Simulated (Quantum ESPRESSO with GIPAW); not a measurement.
# Octahedral tilting in CaTiO3 seen by 47Ti

Starting from the cubic perovskite, neighbouring octahedra are turned by θ about [001] in opposite senses, in all three directions (tilt system a⁰a⁰c⁻). The cell and the cations are held, so the in-plane bonds lengthen as 1/cos θ. GIPAW with PBEsol and plane-wave PAW files from pslibrary 1.0.0 recipes (Ti spn, Ca spn, O n), cutoffs 60 and 576 Ry, a 5×5×5 mesh in every shielding run (Quantum ESPRESSO with GIPAW, a patched development version), without spin-orbit coupling. The atoms are held where the series puts them. The cells were built for this series from an entry of the Crystallography Open Database, taken as a prototype, and need not be stable phases.

One member of the series, CaTiO3 (I4/mcm) at 6 °, as used in the shielding run:

```xyz
10
Lattice="0.0000 3.8300 3.8300 3.8300 0.0000 3.8300 3.8300 3.8300 0.0000" Properties=species:S:1:pos:R:3 pbc="T T T"
Ti    0.0000    0.0000    0.0000
Ti    3.8300    3.8300    3.8300
Ca    1.9150    1.9150    1.9150
Ca    5.7450    5.7450    5.7450
O     1.9150    4.0313    3.8300
O     3.6287    1.9150    3.8300
O     3.8300    3.8300    1.9150
O     5.7450    3.6287    3.8300
O     4.0313    5.7450    3.8300
O     3.8300    3.8300    5.7450
```

```csv
angle θ (°),θ² (deg²),mean bond at Ti (Å),σ_iso of Ti (ppm)
0,0.00,1.9150,-192.68
1.5,2.25,1.9154,?
3,9.00,1.9168,-193.80
4.5,20.25,1.9189,-195.28
6,36.00,1.9220,-197.47
7.5,56.25,1.9260,-200.47
9,81.00,1.9309,-204.44
10.5,110.25,1.9367,-209.57
12,144.00,1.9435,-216.11
```

**Task.** Fit σ_iso of Ti against x, the square of the angle in deg²; judge whether a straight line is enough, and predict the withheld row (x = 2.25 deg²).

1. The 8 known rows give Σx = 456.75, Σy = -1609.82, Σx² = 44403.1875 and Σxy = -94868.5500.

2. Slope b = (nΣxy − ΣxΣy)/(nΣx² − (Σx)²) = -0.16141 and intercept a = (Σy − bΣx)/n = -192.012 ppm.

3. Residuals y − a − bx, in the order of the table: -0.67, -0.34, +0.00, +0.35, +0.62, +0.65, +0.24, -0.86 ppm; r.m.s. 0.53 ppm, R² = 0.995. They bend, and a quadratic term takes most of them away: y = -192.68013 − 0.1227960 x − 2.76825e-4 x², r.m.s. 0.0075 ppm.

4. At x = 2.25 deg², inside the fitted range, the line gives -192.38 ppm and the parabola -192.96 ppm.

5. The run gives -192.95 ppm. The line misses by +0.57 ppm, the parabola by -0.01 ppm; that is within twice the r.m.s. of the parabola. Verdict: a line is not enough; the parabola both fits and predicts better.

Between neighbouring rows of the full table the slope is -1.2 ppm for 10 deg² of θ² at the low end and -1.9 at the high end. Turning by −θ gives the same structure shifted by one cell, so a mean over an element is even in θ: hence the fit against θ². The macroscopic shape term is left out. It is common to all sites of a cell; for a sphere, judged roughly from the xx and yy parts of the valence susceptibility, it lies between 4.3 and 4.9 ppm in these runs.

Wall times in the study that this comes from, which may hold more runs than are used here (PBEsol, CaTiO3, 10 atoms, cutoff 60 Ry), all on 4 MPI ranks of Arm Neoverse V1, shared host:

| program | run | k-mesh | runs | wall time |
| --- | --- | --- | --- | --- |
| Quantum ESPRESSO's pw.x | SCF | 4×4×4 | 9 | 98 s to 3.6 min each |
| Quantum ESPRESSO's pw.x | SCF | 5×5×5 | 9 | 4 to 5.5 min each |
| Quantum ESPRESSO's gipaw.x | NMR shieldings | 5×5×5 | 9 | 16 to 33 min each |

Each time is that of one step. Some steps read the files of earlier runs, which need not all be listed here.

[Logs are printed without paths, hosts, clocks, repeated set-up lines and the standing remarks that a program may print on its own settings, such as how far it seeks lower states.]

[Hosts, paths, dates, database ids (printed as entryN), source tags and the programs' standing remarks are cut or masked in the printed files.]

[This study's Quantum ESPRESSO runs used a patched development version (8.0dev).]
